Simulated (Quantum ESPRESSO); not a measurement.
**E(M) of MnSb**

How stiff is the total moment of MnSb, and does E(M) have further minima?

Main program and level: Quantum ESPRESSO 7.5; PBEsol; plane waves with GBRV 1.5 PBEsol potentials, no spin-orbit coupling.

This is a report of a sequence of runs, with most program output left out.

The database entry behind the starting cell differs from later determinations by our own check (a about 0.5 % long), so it need not match the best structure at ambient conditions.

## 1. The structure

Symmetry: P6_3/mmc, No. 194, hexagonal system. Conventional cell: a = 4.150 Å, b = 4.150 Å, c = 5.780 Å, α = 90.00°, β = 90.00°, γ = 120.00°. Mn has 6 Sb at 2.80 Å and 2 Mn at 2.89 Å nearest. Nearest to Sb lie 6 Mn at 2.80 Å. Farther neighbours are not listed.

Coordinates:

```cif
data_structure
_symmetry_space_group_name_H-M 'P6_3/mmc'
_symmetry_Int_Tables_number 194
_cell_length_a 4.1500
_cell_length_b 4.1500
_cell_length_c 5.7800
_cell_angle_alpha 90.000
_cell_angle_beta 90.000
_cell_angle_gamma 120.000
_cell_volume 86.21
loop_
_atom_site_label
_atom_site_type_symbol
_atom_site_symmetry_multiplicity
_atom_site_Wyckoff_symbol
_atom_site_fract_x
_atom_site_fract_y
_atom_site_fract_z
_atom_site_occupancy
Mn1 Mn 2 a 0.00000 0.00000 0.00000 1
Sb1 Sb 2 c 0.33333 0.66667 0.25000 1
```

The cell comes from the Crystallography Open Database.

## 2. The free run

File pw.in:

```
&CONTROL
  calculation = 'scf'
  prefix = 'pwscf'
  outdir = './tmp'
  pseudo_dir = './pseudo'
  disk_io = 'nowf'
/
&SYSTEM
  ibrav = 0
  nat = 4
  ntyp = 2
  ecutwfc = 40
  ecutrho = 280
  nbnd = 43
  occupations = 'smearing'
  smearing = 'fd'
  degauss = 0.00734986
  nspin = 2
  starting_magnetization(1) = 0.2333
  starting_magnetization(2) = 0
/
&ELECTRONS
  conv_thr = 8d-09
  electron_maxstep = 150
  mixing_beta = 0.3
/
ATOMIC_SPECIES
Mn     54.9380 mn_pbesol_v1.5.uspp.F.UPF
Sb    121.7600 sb_pbesol_v1.4.uspp.F.UPF
CELL_PARAMETERS bohr
   7.8423634172    0.0000000000    0.0000000000
  -3.9211817086    6.7916859450    0.0000000000
   0.0000000000    0.0000000000   10.9226170003
ATOMIC_POSITIONS crystal
Mn      0.0000000000    0.0000000000    0.0000000000
Mn      0.0000000000    0.0000000000    0.5000000000
Sb      0.3333333333    0.6666666667    0.2500000000
Sb      0.6666666667    0.3333333333    0.7500000000
K_POINTS automatic
8 8 8 0 0 0
```

Run with:

```console
$ OMP_NUM_THREADS=1 mpirun -n 2 pw.x -nk 2 -in pw.in > pw.out
```

It took 2 min on 2 MPI ranks of Arm Neoverse V1, shared host; peak memory 0.45 GiB.

Spin moment in the atom's sphere by atom:

```
atom  spin moment in the atom's sphere (μB)
 Mn1                                   3.44
 Mn2                                   3.44
 Sb3                                  -0.12
 Sb4                                  -0.12
```

Numbers from this step:

```
smearing term TS       : 0.07589 eV
magnetization          : 6.735 μB
absolute magnetization : 7.589 μB
final state            : ferromagnetic
```

## 3. Moment fixed at 0 μB

The two spin channels are filled to separate Fermi energies, so that the total moment meets the target. Half of the up one less the down one is the slope dE/dM.

pw.in: that of step 2 with these lines changed.

```diff
@@ -13,3 +13,3 @@
   ecutrho = 280
-  nbnd = 43
+  nbnd = 44
   occupations = 'smearing'
@@ -18,4 +18,5 @@
   nspin = 2
-  starting_magnetization(1) = 0.2333
+  starting_magnetization(1) = 0.0117
   starting_magnetization(2) = 0
+  tot_magnetization = 0
 /
```

Wall time 2 min (2 MPI ranks); peak memory 0.45 GiB; 3.9 min of CPU time.

Numbers from this step:

- magnetization: 0 μB
- absolute magnetization: 0 μB
- half the difference of the two Fermi energies: 0 meV
- largest moment: 0 μB

## 4. Moment fixed at 1.136 μB

pw.in: that of step 3 with these lines changed.

```diff
@@ -13,3 +13,3 @@
   ecutrho = 280
-  nbnd = 44
+  nbnd = 45
   occupations = 'smearing'
@@ -18,5 +18,5 @@
   nspin = 2
-  starting_magnetization(1) = 0.0117
+  starting_magnetization(1) = 0.0379
   starting_magnetization(2) = 0
-  tot_magnetization = 0
+  tot_magnetization = 1.136
 /
```

Wall time 2.5 min (2 MPI ranks); peak memory 0.46 GiB; 5 min of CPU time.

Spin moment in the atom's sphere by atom:

```csv
atom,spin moment in the atom's sphere (μB)
Mn1,0.689
Mn2,0.689
Sb3,-0.066
Sb4,-0.066
```

This step gave:

| Quantity | Value |
| --- | --- |
| magnetization | 1.136 μB |
| absolute magnetization | 1.668 μB |
| half the difference of the two Fermi energies | -207.6 meV |

## 5. Moment fixed at 2.273 μB

pw.in: that of step 4 with these lines changed.

```diff
@@ -18,5 +18,5 @@
   nspin = 2
-  starting_magnetization(1) = 0.0379
+  starting_magnetization(1) = 0.0758
   starting_magnetization(2) = 0
-  tot_magnetization = 1.136
+  tot_magnetization = 2.273
 /
```

Elapsed: 2.1 min, on 2 MPI ranks; peak memory 0.42 GiB; 4.3 min of CPU time.

This step gave:

| Item | Value |
| --- | --- |
| magnetization | 2.273 μB |
| absolute magnetization | 3.241 μB |
| half the difference of the two Fermi energies | -357.2 meV |
| largest moment | 1.352 μB |

## 6. A faulty input

One input was spoiled on purpose, to see how the program answers.

File pw.in:

```
&CONTROL
  calculation = 'scf'
  prefix = 'pwscf'
  outdir = './tmp'
  pseudo_dir = './pseudo'
  disk_io = 'nowf'
/
&SYSTEM
  ibrav = 0
  nat = 4
  ntyp = 2
  ecutwfc = 40
  ecutrho = 280
  nbnd = 43
  occupations = 'smearing'
  smearing = 'fd'
  degauss = 0.00734986
  nspin = 2
  starting_magnetization(1) = 0.2333
  starting_magnetization(2) = 0
/
&ELECTRONS
  conv_thr = 8d-09
  electron_maxstep = 100
  mixing_beta = 0.3
/
ATOMIC_SPECIES
Mn     54.9380 mn_pbesol_v1.5.uspp.F.UPF
Sb    121.7600 sb_pbesol_v1.4.uspp.F.UPF
CELL_PARAMETERS angstrom
   4.1500000000    0.0000000000    0.0000000000
  -2.0750000000    3.5940054257    0.0000000000
   0.0000000000    0.0000000000    5.7800000000
ATOMIC_POSITIONS crystal
Mn      0.0000000000    0.0000000000    0.0000000000
Mn      0.0000000000    0.0000000000    0.5000000000
Sb      0.3333333333    0.6666666667    0.2500000000
Sb      0.6666666667    0.3333333333    0.7500000000
K_POINTS automatic
0 8 8 0 0 0
```

It took 0.49 s on 2 MPI ranks; peak memory 0.05 GiB.

The program refused the input before any cycle.

The program's message: “card_kpoints (1): invalid values for nk1, nk2, nk3”

The fault put into the input: a mesh with a zero.

## 7. All moments

The runs not shown differ in the target, the start and the number of states alone. The point at 6.73 μB is the free run, entered with slope zero.

Energy over the lowest against total spin moment:

| total spin moment (μB a cell) | energy over the lowest (meV a cell) |
| --- | --- |
| 0.00 | 1905 |
| 1.14 | 1784 |
| 2.27 | 1455 |
| 3.41 | 1005 |
| 4.55 | 546 |
| 5.68 | 163 |
| 6.73 | 0 |
| 6.82 | 1.27 |
| 7.96 | 301 |
| 9.09 | 1190 |

Table of dE/dM by total spin moment:

```
total spin moment (μB a cell)  dE/dM (meV/μB)
                         0.00        -0.00221
                         1.14            -208
                         2.27            -357
                         3.41            -418
                         4.55            -379
                         5.68            -276
                         6.73               0
                         6.82            30.2
                         7.96             524
                         9.09             997
```

The largest site moment by total spin moment:

```csv
total spin moment (μB a cell),largest site moment (μB)
0.00,1.5e-4
1.14,0.689
2.27,1.35
3.41,1.97
4.55,2.53
5.68,3.05
6.73,3.44
6.82,3.47
7.96,3.80
9.09,4.06
```

## 8. What came out

| Item | Value |
| --- | --- |
| moment of the free run | 6.73 μB a cell |
| energy at zero total moment | 1905 meV a cell over the lowest |
| ΔE/ΔM² from the lowest point to 7.96 and to 5.68 μB | 202 and 147 meV/μB² |

At zero total moment the site moments vanish, so the 1905 meV a cell is the energy of forming them. The points show one minimum alone. All runs start parallel; opposed orders may lie lower. Energies are free energies at an electronic temperature of 1160 K, which lowers moments and differences where the moments are itinerant.

[Logs and program files are shortened in this print: banners, set-up blocks, solver, clock and traceback lines can be left out without a mark of their own.]

[Logs are printed without paths, hosts, clocks, repeated set-up lines and the standing remarks that a program may print on its own settings, such as how far it seeks lower states.]

[Hosts, paths, dates, database ids (printed as entryN), source tags and the programs' standing remarks are cut or masked in the printed files.]

[Where a cell is said to come from a database of computed structures, the database is the Materials Project.]
